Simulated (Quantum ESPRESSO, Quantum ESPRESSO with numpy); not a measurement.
# InP: Seebeck coefficient, 300 K against p-type doping, fitted and tested on a withheld row

The database entry behind the starting cell differs from later determinations by our own check (0.1 to 0.3 % short, probably kX units), so it need not match the best structure at ambient conditions.

System: InP, 1 In and 1 P in the cell, space group F-43m. Cell as run: a = 4.144, b = 4.144, c = 4.144 Å, angles 60.0, 60.0, 60.0°, 2 atoms. From the study “Band extrema and thermoelectric coefficients of InP”.

Method: DFT LDA, scalar-relativistic, plane waves, GBRV ultrasoft pseudopotentials (Quantum ESPRESSO 7.5). Settings shared by all rows: cutoff 40 Ry. The valence top is 3-fold degenerate, so holes have several branches whose masses depend on direction. Spin–orbit coupling, left out here, would split a branch off, which lowers the hole density of states and the p-type Seebeck coefficient. Semilocal functionals usually give gaps that are too small, and light masses that are too light along with them. Spin–orbit coupling is left out, which can shift and split bands of the heavier elements.

Mean of the diagonal.

Computed values, one withheld:

| p-type doping (cm⁻³) | Seebeck coefficient, 300 K (μV/K) |
| --- | --- |
| 1.000e17 | 749.0 |
| 1.000e18 | ? |
| 3.000e18 | 456.7 |
| 1.000e19 | 354.0 |
| 3.000e19 | 261.8 |
| 1.000e20 | 164.4 |
| 3.000e20 | 87.3 |
| 1.000e21 | 42.6 |

**Question.** What Seebeck coefficient, 300 K should the row at p-type doping = 1.000e18 cm⁻³ hold? Fit a suitable law to the other rows.

**Law.** For a non-degenerate semiconductor the Seebeck coefficient moves by (k/e) ln 10 = 198 μV/K for each decade of carriers, a straight line in log10 n. Only rows with |S| over 200 μV/K (a picked bound, near the onset of degeneracy) and past any maximum of |S| are used. In symbols, S = c0 + c1 log10 n, with Seebeck coefficient, 300 K in μV/K.

**Fit.** Least squares on 4 rows: the means are 18.4885 for log10 n and 455.375 for the value; the sums about the means are Sxx = 3.45453 and Sxy = -680.278. So c1 = Sxy/Sxx = -196.924 and c0 = 455.375 − c1 × 18.4885 = 4096.2.

| p-type doping (cm⁻³) | log10 n | computed | fit | computed − fit |
| --- | --- | --- | --- | --- |
| 1.000e17 | 17 | 749.0 | 748.49 | 0.51 |
| 3.000e18 | 18.477 | 456.7 | 457.64 | -0.94 |
| 1.000e19 | 19 | 354.0 | 354.64 | -0.64 |
| 3.000e19 | 19.477 | 261.8 | 260.71 | 1.09 |

The slope is -197 μV/K a decade, 99 % of the non-degenerate 198.

**Prediction.** At p-type doping = 1.000e18 cm⁻³, log10 n = 18, so the law predicts 551.57 μV/K. The computed value is 551.1 μV/K, 0.47 below the prediction (0.1 % of it). The row lies between fitted rows, so this is an interpolation. The miss is smaller than the rms residual of the fit, 0.83.

Wall times in the study that this comes from, which may hold more runs than are used here (Quantum ESPRESSO's pw.x, LDA, InP, 2 atoms, cutoff 40 Ry), all on 4 MPI ranks of Arm Neoverse V2, shared host:

| run | k-mesh | dense mesh | runs | wall time |
| --- | --- | --- | --- | --- |
| SCF | 6×6×6 | – | 1 | 2.2 s |
| SCF | 10×10×10 | – | 1 | 5.1 s |
| states at fixed density | 20×20×20 | 20×20×20 | 1 | 22 s |
| bands at fixed density | – | – | 2 | 5 to 13 s each |

Each time is that of one step. Some steps read the files of earlier runs, which need not all be listed here.

[Hosts, paths, dates, database ids (printed as entryN), source tags and the programs' standing remarks are cut or masked in the printed files.]
